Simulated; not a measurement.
# P (Cmce, 4 atoms in the cell): zone-centre modes under pressure

Wanted: Grüneisen parameters and pressure coefficients of the modes of P (Cmce, 4 atoms in the cell).

Calculated with an electronic-structure code; DFT PBE+D3(BJ), scalar-relativistic, plane waves, PAW; PAW set soft_1.

The experiments to compare with:

“Surface Structure Determination of Black Phosphorus Using Photoelectron Diffraction” (2015, arxiv:1511.02668) quotes from earlier work for P, orthorhombic black phosphorus (A17) (bulk, earlier literature): lattice constant a (bulk a) 3.313 Å [literature value (Cartz et al.) used as starting model]; lattice constant b (bulk b (stacking direction)) 10.473 Å [literature value (Cartz et al.) used as starting model]; lattice constant c (bulk c) 4.374 Å [literature value (Cartz et al.) used as starting model].

“Revisiting the Growth of Black Phosphorus in Sn-I Assisted Reactions” (2019, pmc:6362402) reports for P, orthorhombic black phosphorus, by Raman spectroscopy, 532 nm laser (bulk crystal grown by vapour transport with SnI4/Sn mineralizer): Raman mode (A_g^1) about 361 cm⁻¹; Raman mode (A_g^2) about 466 cm⁻¹.

### Step 1. Starting point

It takes space group Cmce (No. 64, orthorhombic). The conventional cell has a = 3.316 Å, b = 10.484 Å, c = 4.379 Å, α = 90.00°, β = 90.00°, γ = 90.00°. P has 3 P at 2.22 to 2.24 Å nearest.

### Step 2. Relaxation

The cell and atoms are relaxed, since residual forces and stress would shift the frequencies.

input.yaml reads:

```yaml
crystal:
  lattice:
    - [1.6582, -5.242, 0.0]
    - [1.6582, 5.242, 0.0]
    - [0.0, 0.0, 4.3793]
  atoms:
    - { symbol: P, position: [0.89838, 0.10162, 0.08068] }
    - { symbol: P, position: [0.60162, 0.39838, 0.58068] }
    - { symbol: P, position: [0.10162, 0.89838, 0.91932] }
    - { symbol: P, position: [0.39838, 0.60162, 0.41932] }
kpoints:
  mp_grid: { grid: [12, 12, 8] }
hamiltonian:
  xc: pbe
  dispersion: d3bj
  pseudopotentials: { kind: paw, paw: { folder: soft_1 } }
scf:
  occupations: { method: gaussian, width: 0.01 }
output:
  forces: true
  stress: true
  eigenvalues: true
  write_density: true
  write_potential: true
  elf: true
  volumetric_format: npy
relax:
  adjacent_minimum: "off"
  f_tol: 0.005
  max_steps: 80
  cell: { stress_tol: 0.05 }
```

The run is started by

```sh
$ dft run input.yaml --threads 4 --pin off --max-ram 16384MiB --backend cpu --events-out ev --progress --plain --runs-dir out
```

Numbers of over 12 decimals in the logs are rounded to 6 here.

Output:

```text
Engine: dft, x86_64-unknown-linux-gnu
Pseudopotentials: kind: paw
Pseudopotential: P, paw, valence charge 5, recommended cutoff 420 eV (normal), soft_1/P.paw
Functional definition: PBE
  parameter kappa = 0.804
  parameter beta = 0.066725
  exchange = pbe_x(kappa = kappa, mu = beta*pi^2/3)
  correlation = pbe_c(beta = beta)
Crystal: 4 atoms, lattice volume = 76.132 Å³
Basis set: ecut = 420 eV, 1491 PW (Γ), exchange–correlation on 80×80×60 points (8 copies of the dense FFT grid, shifted against one another)
Bands: 14, of which v1, the nominal top of the filled ones, is band 10 counted from 1 (9 counted from 0)
Symmetry: 8 space group operations
Space group: Cmce (ITA 64), of the structure as read, at distance tolerance 4.2e-5 Å
k-points: 215 of 1152
Non-local potential: P, projectors of the file, l = 0: 2, l = 1: 2, l = 2: 1
PAW form: soft (Blöchl's): semilocal exchange-correlation on the pseudo side does not see the compensation charge
PAW one-centre angular grid: P, 110 points (default); XC on 64 Gauss nodes
Initial density: superposition of atomic densities (chi_scale 0.1, normalization cell)
Initial wavefunctions: pseudopotential atomic-orbital guess
Functional: x = pbe(κ = 0.804, μ = 0.219515), c = pbe(β = 0.066725)
SCF iter   1: F=—  HF=-3024.280219 eV  |F-HF|=—  |Δ(HF+E_count)|=         —  Δρ=3.92e-2  dr2=7.70e-1  ethr=3.10e-3  ⟨swp⟩=8.0  Hψ=24053  notcnv=0
preconditioner: auto → none  [insulator: Δε(μ)=0.075 eV  Ē_g=8.990 eV  σ=0.010 eV  W_gap=1.00  n_scr=12 (ndim 8)  ℏωp=19.0 eV  f_vac=0.000  D(μ)=0.00/eV (n_scr^D=0)  ε∞_Penn≈5.5]
SCF iter   2: F=—  HF=-3024.148451 eV  |F-HF|=—  |Δ(HF+E_count)|=   1.32e-1  Δρ=1.84e-2  dr2=1.53e-1  ethr=3.10e-3  ⟨swp⟩=1.0  Hψ=4734  notcnv=0
SCF iter   3: F=—  HF=-3024.121454 eV  |F-HF|=—  |Δ(HF+E_count)|=   2.70e-2  Δρ=9.58e-4  dr2=5.98e-4  ethr=7.66e-4  ⟨swp⟩=2.3  Hψ=4191  notcnv=0  defer=1
SCF iter   4: F=—  HF=-3024.121979 eV  |F-HF|=—  |Δ(HF+E_count)|=   5.25e-4  Δρ=4.06e-4  dr2=2.51e-4  ethr=2.99e-6  ⟨swp⟩=3.1  Hψ=7954  notcnv=0
SCF iter   5: F=—  HF=-3024.121920 eV  |F-HF|=—  |Δ(HF+E_count)|=   5.92e-5  Δρ=1.69e-4  dr2=1.58e-5  ethr=1.25e-6  ⟨swp⟩=2.0  Hψ=4489  notcnv=0
SCF iter   6: F=—  HF=-3024.121890 eV  |F-HF|=—  |Δ(HF+E_count)|=   3.06e-5  Δρ=3.59e-5  dr2=1.47e-6  ethr=7.92e-8  ⟨swp⟩=2.6  Hψ=5565  notcnv=0
SCF iter   7: F=—  HF=-3024.121890 eV  |F-HF|=—  |Δ(HF+E_count)|=   1.53e-7  Δρ=9.80e-6  dr2=1.23e-7  ethr=7.37e-9  ⟨swp⟩=2.6  Hψ=4716  notcnv=0
SCF iter   8: F=-3024.121890 eV  HF=-3024.121890 eV  |F-HF|=1.94e-9  |Δ(HF+E_count)|=   1.67e-8  Δρ=1.82e-6  dr2=1.49e-9  ethr=5.00e-10  ⟨swp⟩=12.1  Hψ=25761  notcnv=0
SCF 1 converged in 8 iterations: F = -3024.121890 eV  dr2 = 1.49e-9
  greatest PAW one-centre occupation: 0.808 electrons in one spin orbital (limit 2), on the P atom at site 2 (counted from 0), in its partial waves of l = 0
relax step   1: F+E_penalty+E_count = -3024.12188968 eV  Δ(F+E_penalty+E_count) = +0.000e0 eV  max|allowed force component| = 1.147e-1 eV/Å  Δτ_max = 0.0000 Å  P = -1.113 GPa  Ω = 76.132 Å³  (8 SCF iters, dr2 threshold 1.00e-7 eV, accepted)
Crystal: 4 atoms, lattice volume = 70.480 Å³
Basis set: ecut = 420 eV, 1363 PW (Γ), exchange–correlation on 80×80×60 points (8 copies of the dense FFT grid, shifted against one another)
Initial density: handed on by an earlier stage of this run
Initial wavefunctions: those handed on with the density
iter 1 solved again at ethr=6.86e-5 eV; its pass at ethr=3.10e-3 eV (dr2=1.37e-2 eV) is discarded
SCF iter   1: F=—  HF=-3024.148619 eV  |F-HF|=—  |Δ(HF+E_count)|=         —  Δρ=5.70e-3  dr2=1.48e-2  ethr=6.86e-5  ⟨swp⟩=2.1  Hψ=27641  notcnv=0
preconditioner: auto → none  [insulator: Δε(μ)=0.011 eV  Ē_g=9.048 eV  σ=0.010 eV  W_gap=0.58  n_scr=12 (ndim 8)  ℏωp=19.8 eV  f_vac=0.000  D(μ)=0.56/eV (n_scr^D=0)  ε∞_Penn≈5.8]
SCF iter   2: F=—  HF=-3024.145869 eV  |F-HF|=—  |Δ(HF+E_count)|=   2.75e-3  Δρ=2.59e-3  dr2=2.29e-3  ethr=6.86e-5  ⟨swp⟩=3.0  Hψ=5808  notcnv=0
SCF iter   3: F=—  HF=-3024.145915 eV  |F-HF|=—  |Δ(HF+E_count)|=   4.56e-5  Δρ=5.12e-4  dr2=9.78e-5  ethr=1.15e-5  ⟨swp⟩=3.0  Hψ=5227  notcnv=0
SCF iter   4: F=—  HF=-3024.145942 eV  |F-HF|=—  |Δ(HF+E_count)|=   2.75e-5  Δρ=7.94e-5  dr2=7.13e-6  ethr=4.89e-7  ⟨swp⟩=2.8  Hψ=5356  notcnv=0
SCF iter   5: F=—  HF=-3024.145943 eV  |F-HF|=—  |Δ(HF+E_count)|=   2.34e-7  Δρ=4.69e-5  dr2=4.16e-6  ethr=3.57e-8  ⟨swp⟩=2.9  Hψ=6043  notcnv=0
SCF iter   6: F=-3024.145941 eV  HF=-3024.145942 eV  |F-HF|=1.73e-7  |Δ(HF+E_count)|=   1.02e-6  Δρ=1.25e-5  dr2=2.38e-7  ethr=2.00e-9  ⟨swp⟩=11.3  Hψ=28569  notcnv=0
SCF 2 converged in 6 iterations: F = -3024.145941 eV  dr2 = 2.38e-7
  Residual-converged pass: ⟨swp⟩=1.0  Hψ=3878  notcnv=0  max |occ|·‖R‖ = 7.1e-9 eV (tolerance 1.0e-8 eV)  dr2=2.38e-7  dr2_onsite=1.01e-9  max |Δocc| = 8.1e-11
  greatest PAW one-centre occupation: 0.809 electrons in one spin orbital (limit 2), on the P atom at site 3 (counted from 0), in its partial waves of l = 0
relax step   2: F+E_penalty+E_count = -3024.14594148 eV  Δ(F+E_penalty+E_count) = -2.405e-2 eV  max|allowed force component| = 6.637e-2 eV/Å  Δτ_max = 0.0622 Å  P = +0.642 GPa  Ω = 70.480 Å³  energy of the carried Pulay correction = +2.366e-4 eV  (6 SCF iters, dr2 threshold 4.00e-7 eV, accepted)
Crystal: 4 atoms, lattice volume = 71.183 Å³
Basis set: ecut = 420 eV, 1387 PW (Γ), exchange–correlation on 80×80×60 points (8 copies of the dense FFT grid, shifted against one another)
iter 1 solved again at ethr=7.99e-6 eV; its pass at ethr=3.10e-3 eV (dr2=1.60e-3 eV) is discarded
SCF iter   1: F=—  HF=-3024.155975 eV  |F-HF|=—  |Δ(HF+E_count)|=         —  Δρ=1.42e-3  dr2=1.63e-3  ethr=7.99e-6  ⟨swp⟩=3.0  Hψ=26929  notcnv=0
preconditioner: auto → none  [insulator: Δε(μ)=0.020 eV  Ē_g=9.032 eV  σ=0.010 eV  W_gap=0.53  n_scr=12 (ndim 8)  ℏωp=19.7 eV  f_vac=0.000  D(μ)=0.47/eV (n_scr^D=0)  ε∞_Penn≈5.7]
SCF iter   2: F=—  HF=-3024.155561 eV  |F-HF|=—  |Δ(HF+E_count)|=   4.13e-4  Δρ=5.62e-4  dr2=1.37e-4  ethr=7.99e-6  ⟨swp⟩=2.5  Hψ=5629  notcnv=0
SCF iter   3: F=—  HF=-3024.155582 eV  |F-HF|=—  |Δ(HF+E_count)|=   2.00e-5  Δρ=2.45e-4  dr2=3.77e-5  ethr=6.83e-7  ⟨swp⟩=2.1  Hψ=4497  notcnv=0
SCF iter   4: F=—  HF=-3024.155583 eV  |F-HF|=—  |Δ(HF+E_count)|=   9.64e-7  Δρ=9.17e-5  dr2=5.84e-6  ethr=1.89e-7  ⟨swp⟩=2.0  Hψ=4510  notcnv=0
iter 5 did not close the SCF: its close was put off for the readings that it lacked (scf_convergence_deferred on its scf_iter line)
SCF iter   5: F=-3024.155583 eV  HF=-3024.155583 eV  |F-HF|=2.54e-8  |Δ(HF+E_count)|=   2.84e-7  Δρ=1.49e-5  dr2=1.03e-7  ethr=2.92e-8  ⟨swp⟩=2.2  Hψ=4518  notcnv=0
SCF iter   6: F=-3024.155583 eV  HF=-3024.155583 eV  |F-HF|=1.19e-10  |Δ(HF+E_count)|=   5.49e-8  Δρ=1.93e-6  dr2=2.07e-9  ethr=5.15e-10  ⟨swp⟩=9.1  Hψ=25896  notcnv=0
SCF 3 converged in 6 iterations: F = -3024.155583 eV  dr2 = 2.07e-9
relax step   3: F+E_penalty+E_count = -3024.15558285 eV  Δ(F+E_penalty+E_count) = -9.641e-3 eV  max|allowed force component| = 3.630e-2 eV/Å  Δτ_max = 0.0095 Å  P = +0.174 GPa  Ω = 71.183 Å³  energy of the carried Pulay correction = +2.062e-4 eV  (6 SCF iters, dr2 threshold 4.00e-7 eV, accepted)
[...]
relax step   4: F+E_penalty+E_count = -3024.15745910 eV  Δ(F+E_penalty+E_count) = -1.876e-3 eV  max|allowed force component| = 4.667e-2 eV/Å  Δτ_max = 0.0057 Å  P = +0.119 GPa  Ω = 70.841 Å³  energy of the carried Pulay correction = +2.210e-4 eV  (6 SCF iters, dr2 threshold 4.00e-7 eV, accepted)
[...]
relax step   5: F+E_penalty+E_count = -3024.15756006 eV  Δ(F+E_penalty+E_count) = -1.010e-4 eV  max|allowed force component| = 5.505e-2 eV/Å  Δτ_max = 0.0089 Å  P = -0.313 GPa  Ω = 70.640 Å³  energy of the carried Pulay correction = +2.297e-4 eV  (6 SCF iters, dr2 threshold 1.36e-7 eV, accepted)
[...]
relax step   6: F+E_penalty+E_count = -3024.15808392 eV  Δ(F+E_penalty+E_count) = -5.239e-4 eV  max|allowed force component| = 7.617e-3 eV/Å  Δτ_max = 0.0017 Å  P = +0.033 GPa  Ω = 70.433 Å³  energy of the carried Pulay correction = +2.387e-4 eV  (6 SCF iters, dr2 threshold 4.00e-7 eV, accepted)
[...]
relax step   7: F+E_penalty+E_count = -3024.15809306 eV  Δ(F+E_penalty+E_count) = -9.133e-6 eV  max|allowed force component| = 1.043e-3 eV/Å  Δτ_max = 0.0004 Å  P = +0.012 GPa  Ω = 70.442 Å³  energy of the carried Pulay correction = +2.383e-4 eV  (6 SCF iters, accepted)
Basis set: ecut = 420 eV, 1373 PW (Γ), exchange–correlation on 72×72×60 points (8 copies of the dense FFT grid, shifted against one another)
Initial wavefunctions: pseudopotential atomic-orbital guess (no wavefunctions were taken with the density)
iter 1 solved again at ethr=7.60e-7 eV; its pass at ethr=3.10e-3 eV (dr2=1.52e-4 eV) is discarded
SCF iter   1: F=—  HF=-3024.157963 eV  |F-HF|=—  |Δ(HF+E_count)|=         —  Δρ=1.13e-5  dr2=1.40e-8  ethr=7.60e-7  ⟨swp⟩=3.6  Hψ=34815  notcnv=0
eigensolver tolerance schedule: the retry pair's looser diagonalisation over-reported the residual by 10845.97 of it (diagonalisation noise at an unbounded share of the residual, at the tolerance the schedule requests for it); recorded, not acted on — ethr = c·dr2/N_el stays at c = 1.0e-1
preconditioner: auto → none  [insulator: Δε(μ)=0.039 eV  Ē_g=9.041 eV  σ=0.010 eV  W_gap=0.99  n_scr=12 (ndim 8)  ℏωp=19.8 eV  f_vac=0.000  D(μ)=0.01/eV (n_scr^D=0)  ε∞_Penn≈5.8]
SCF iter   2: F=—  HF=-3024.157945 eV  |F-HF|=—  |Δ(HF+E_count)|=   1.80e-5  Δρ=6.04e-6  dr2=7.33e-9  ethr=7.01e-11  ⟨swp⟩=4.4  Hψ=8553  notcnv=0
SCF iter   3: F=—  HF=-3024.157945 eV  |F-HF|=—  |Δ(HF+E_count)|=   1.92e-8  Δρ=3.47e-6  dr2=1.12e-9  ethr=3.67e-11  ⟨swp⟩=2.0  Hψ=4469  notcnv=0
SCF iter   4: F=—  HF=-3024.157945 eV  |F-HF|=—  |Δ(HF+E_count)|=   9.81e-9  Δρ=1.21e-6  dr2=1.70e-10  ethr=5.60e-12  ⟨swp⟩=2.1  Hψ=4954  notcnv=0
iter 5 did not close the SCF: its close was put off for the readings that it lacked (scf_convergence_deferred on its scf_iter line)
SCF iter   5: F=-3024.157945 eV  HF=-3024.157945 eV  |F-HF|=1.46e-11  |Δ(HF+E_count)|=   1.36e-9  Δρ=2.78e-7  dr2=3.80e-11  ethr=1.00e-12  ⟨swp⟩=2.0  Hψ=5180  notcnv=0
SCF iter   6: F=-3024.157945 eV  HF=-3024.157945 eV  |F-HF|=4.09e-12  |Δ(HF+E_count)|=  2.91e-11  Δρ=1.07e-7  dr2=6.92e-12  ethr=1.00e-12  ⟨swp⟩=6.6  Hψ=18128  notcnv=0
SCF 8 converged in 6 iterations: F = -3024.157945 eV  dr2 = 6.92e-12
relax step   8: F+E_penalty+E_count = -3024.15794523 eV  Δ(F+E_penalty+E_count) = +1.478e-4 eV  max|allowed force component| = 1.049e-3 eV/Å  Δτ_max = 0.0000 Å  P = +0.009 GPa  Ω = 70.442 Å³  stress off target by 2.33e-2 GPa  SCF on the basis re-selected at this cell (its energy is not comparable with the rows above)  (6 SCF iters)
basis re-selected at this cell: Δ(F+E_penalty+E_count) = +1.478e-4 eV, ΔP = -0.002 GPa vs the last step (what re-selecting the basis moved, of the pressure what is left beyond the Pulay correction that the steps carried, after the strain that the cell walked since its last selection, with what the two solves' SCF thresholds leave and, on support functions, any second-order correction that the steps lacked; it is no measure of the basis error at this ecutwfc). The dense FFT grid was sized anew with the basis: this SCF ran on 36×36×30 points, the steps before it on 40×40×30, so part of this shift can come from that change (see relax.cell in the input reference). [rest of the remark cut]
SCF converged after 6 iterations
Free energy (F): -3024.157945 eV
Harris-Foulkes:  -3024.157945 eV  (|F-HF|=4.09e-12)
Internal energy: -3024.157945 eV  (E = F + TS)
E sigma→0 (E₀):  -3024.157945 eV
Entropy (-TS):   -0.000001 eV (-0.000 meV/atom)
Fermi energy:    8.562341 eV
--- Per-component energies (eV) ---
  E_band       = 35.160223
  E_kinetic    = 275.126511
  E_local      = -210.907054  (includes V_loc(G=0)·N_el)
  E_nonlocal   = 130.343276
  E_hartree    = 57.751033
  E_xc         = -291.544863
  E_vxc        = -244.124041  (∫ρ·V_xc dr)
  E_paw        = -2232.606365  (= ΣΔE_a)
  E_vpaw       = -30.780551  (= ΣTr[D̂ρ^β])
  E_aug_tail   = -0.000001  (compensation charges beyond the density's cutoff)
  E_ewald      = -750.725734
  E_disp       = -1.594746  (pairwise vdW)
  E_smearing   = -0.000001  (= −TS)
  E_closure    = -0.000000  (closes the sum)
  Σ components = -3024.157945   (vs F -3024.157945, Δ=0.00e0)
--- Forces (eV/Å), atoms counted from 1 ---
  atom   1  P     -0.00000000     0.00104906     0.00021867
  atom   2  P     -0.00000000    -0.00104906     0.00021867
  atom   3  P      0.00000000    -0.00104906    -0.00021867
  atom   4  P      0.00000000     0.00104906    -0.00021867
  max |Σ_I F_I| component: 0.00e0 eV/Å
--- Stress (GPa, compression-positive) ---
        0.023348      -0.000000      -0.000000
       -0.000000      -0.011130      -0.000000
       -0.000000      -0.000000       0.015328
  P = ⅓ Tr σ = 0.0092 GPa (0.092 kbar)
--- Band table (eV; the first three rows and the last of 215) ---
  k-point 0: bands = [... 6 lower, 4.4441, 5.6642, 5.8597, 7.1769, 9.5717, 9.7659, 10.4175, 11.9902]
  k-point 1: bands = [... 6 lower, 4.5232, 5.8659, 6.5729, 6.6006, 9.6551, 10.3437, 10.4266, 11.6086]
  k-point 2: bands = [... 6 lower, 4.8148, 5.7658, 5.8486, 7.7832, 9.9913, 10.0110, 10.9670, 11.5068]
  k-point 214: bands = [... 6 lower, 6.1210, 6.1210, 7.2994, 7.2994, 9.8494, 9.8494, 11.2685, 11.2685]
--- Relaxed structure (7 steps of the walk, 7 accepted, 1 SCFs on fresh bases) ---
  F+E_penalty+E_count = -3024.15794523 eV   max|allowed force component| = 1.049e-3 eV/Å   (the final SCF, on the basis selected at the relaxed cell)
  cell:  # Å, volume = 70.4417 Å³
    - [1.661130, -5.097898, 2.2627075106790378e-17]
    - [1.661130, 5.097898, -2.2627075106790378e-17]
    - [0, -1.890323350155801e-17, 4.159156]
  atoms:
    - { symbol: P, position: [0.893557, 0.106443, 0.071642] }
    - { symbol: P, position: [0.606443, 0.393557, 0.571642] }
    - { symbol: P, position: [0.106443, 0.893557, 0.928358] }
    - { symbol: P, position: [0.393557, 0.606443, 0.428358] }
```

It took 16 s on 4 threads of Intel Xeon 6975P-C (Granite Rapids), shared host; peak memory 0.6 GiB; 62 s of CPU time.

The steps of the relaxation:

| step | energy less that of the first step (eV) | largest force component (eV/Å) | pressure (GPa) | volume (Å³) |
| --- | --- | --- | --- | --- |
| 1 | 0.0000 | 0.1147 | -1.11 | 76.13 |
| 2 | -0.0241 | 0.0664 | 0.64 | 70.48 |
| 3 | -0.0337 | 0.0363 | 0.17 | 71.18 |
| 4 | -0.0356 | 0.0467 | 0.12 | 70.84 |
| 5 | -0.0357 | 0.0550 | -0.31 | 70.64 |
| 6 | -0.0362 | 0.0076 | 0.03 | 70.43 |
| 7 | -0.0362 | 0.0010 | 0.01 | 70.44 |
| 8* | -0.0361 | 0.0010 | 0.01 | 70.44 |

Relaxation steps marked * repeat the geometry before them on a plane-wave basis chosen anew for their cell, so energy and pressure can jump there.

Forces are held to the 8 operations that the run works with; a distortion that breaks them can't arise in this run.

| conventional cell, symmetrised | before | after | change |
| --- | --- | --- | --- |
| a (Å) | 3.316 | 3.322 | +0.2 % |
| b (Å) | 10.484 | 10.196 | -2.7 % |
| c (Å) | 4.379 | 4.159 | -5.0 % |
| volume (Å³/atom) | 19.03 | 17.61 | -7.5 % |

The atoms that moved most (Å, as changes of fractional coordinates times the final cell):

| atom | dx | dy | dz | length |
| --- | --- | --- | --- | --- |
| P4 | 0.000 | 0.049 | 0.038 | 0.062 |
| P1 | 0.000 | 0.049 | -0.038 | 0.062 |
| P2 | 0.000 | -0.049 | -0.038 | 0.062 |
| P3 | 0.000 | -0.049 | 0.038 | 0.062 |

The relaxed structure:

```xyz
4
Lattice="1.6611 -5.0979 0.0000 1.6611 5.0979 0.0000 0.0000 0.0000 4.1592" Properties=species:S:1:pos:R:3 pbc="T T T"
P     1.6611   -4.0126    0.2980
P     1.6611   -1.0853    2.3775
P     1.6611    4.0126    3.8612
P     1.6611    1.0853    1.7816
```

This step gave:

```
pressure          : 0.009182 GPa
volume per atom   : 17.61 Å³
gap on the k-mesh : 0 eV
```

ELF in the bc plane of the conventional cell at fractional x = 0.000, with atoms of P within 0.2 Å of it. It is the smooth field of the valence electrons, not physical close to the nuclei.

Values, 6 rows by 16 columns, each cell a mean:
```
0.76 0.74 0.89 0.68 0.11 0.19 0.32 0.22 0.07 0.07 0.06 0.07 0.59 0.59 0.09 0.59
0.26 0.34 0.39 0.16 0.27 0.50 0.43 0.50 0.37 0.49 0.56 0.26 0.19 0.45 0.50 0.46
0.06 0.07 0.06 0.07 0.64 0.66 0.10 0.64 0.81 0.64 0.85 0.76 0.13 0.13 0.23 0.16
0.17 0.32 0.23 0.09 0.50 0.91 0.77 0.75 0.70 0.15 0.41 0.72 0.14 0.06 0.07 0.06
0.48 0.45 0.48 0.38 0.12 0.34 0.37 0.25 0.41 0.51 0.48 0.27 0.17 0.52 0.54 0.38
0.76 0.16 0.47 0.79 0.15 0.05 0.07 0.05 0.12 0.23 0.17 0.08 0.58 0.91 0.63 0.78
```
Columns run along b (10.2 Å), rows up along c (4.2 Å), edges of the conventional cell, whose origin can differ from the input's. Atoms in or near the plane, at fractional coordinates: P at (0.11, 0.07), P at (0.39, 0.57), P at (0.89, 0.93), P at (0.61, 0.43).

Electrostatic potential energy in the bc plane of the conventional cell at fractional x = 0.000, with atoms of P within 0.2 Å of it. With pseudopotentials it is smooth inside the atoms' cores, unlike the true potential.

Ten even steps from '0' (-42 eV) to '9' (12 eV), each cell a mean:
```
86214799999999999999999720005
88778999998889999999999730016
99999999986457999999999874468
99999999851004888788999998889
99999999840002774236899999999
99999999961004751002799999999
99999999986457850002799999999
98778999999889973115899999999
86213799999999997678999999899
73000589999999999999999975568
73000589999999999999999840026
```
Columns run along b (10.2 Å; values clipped at the 3rd and 97th percentile), rows up along c (4.2 Å), edges of the conventional cell, whose origin can differ from the input's. Atoms in or near the plane, at fractional coordinates: P at (0.11, 0.07), P at (0.39, 0.57), P at (0.89, 0.93), P at (0.61, 0.43).

Valence density in the bc plane of the conventional cell at fractional x = 0.000, with atoms of P within 0.2 Å of it. It is the smooth field of the valence electrons, not physical close to the nuclei.

Values in e/Å³, 6 rows by 16 columns, each cell a mean:
```
0.54 0.58 0.57 0.23 0.08 0.15 0.23 0.15 0.08 0.08 0.07 0.06 0.22 0.55 0.26 0.63
0.16 0.15 0.14 0.07 0.13 0.42 0.53 0.42 0.21 0.23 0.20 0.09 0.11 0.35 0.51 0.35
0.07 0.08 0.07 0.06 0.23 0.59 0.25 0.68 0.64 0.59 0.63 0.28 0.08 0.12 0.17 0.12
0.12 0.22 0.18 0.08 0.15 0.50 0.59 0.54 0.63 0.33 0.49 0.34 0.07 0.06 0.08 0.07
0.35 0.52 0.48 0.19 0.07 0.12 0.16 0.14 0.28 0.49 0.42 0.16 0.08 0.17 0.23 0.20
0.69 0.33 0.51 0.36 0.07 0.06 0.08 0.07 0.10 0.17 0.14 0.07 0.18 0.59 0.59 0.64
```
Columns run along b (10.2 Å), rows up along c (4.2 Å), edges of the conventional cell, whose origin can differ from the input's. Atoms in or near the plane, at fractional coordinates: P at (0.11, 0.07), P at (0.39, 0.57), P at (0.89, 0.93), P at (0.61, 0.43).

In this step the volume went from 19.03 to 17.61 Å³/atom.

(Continued in part 2 of 3.)

[Logs are printed without paths, hosts, clocks, repeated set-up lines and the standing remarks that a program may print on its own settings, such as how far it seeks lower states.]

[Hosts, paths, dates, database ids (printed as entryN), source tags and the programs' standing remarks are cut or masked in the printed files.]
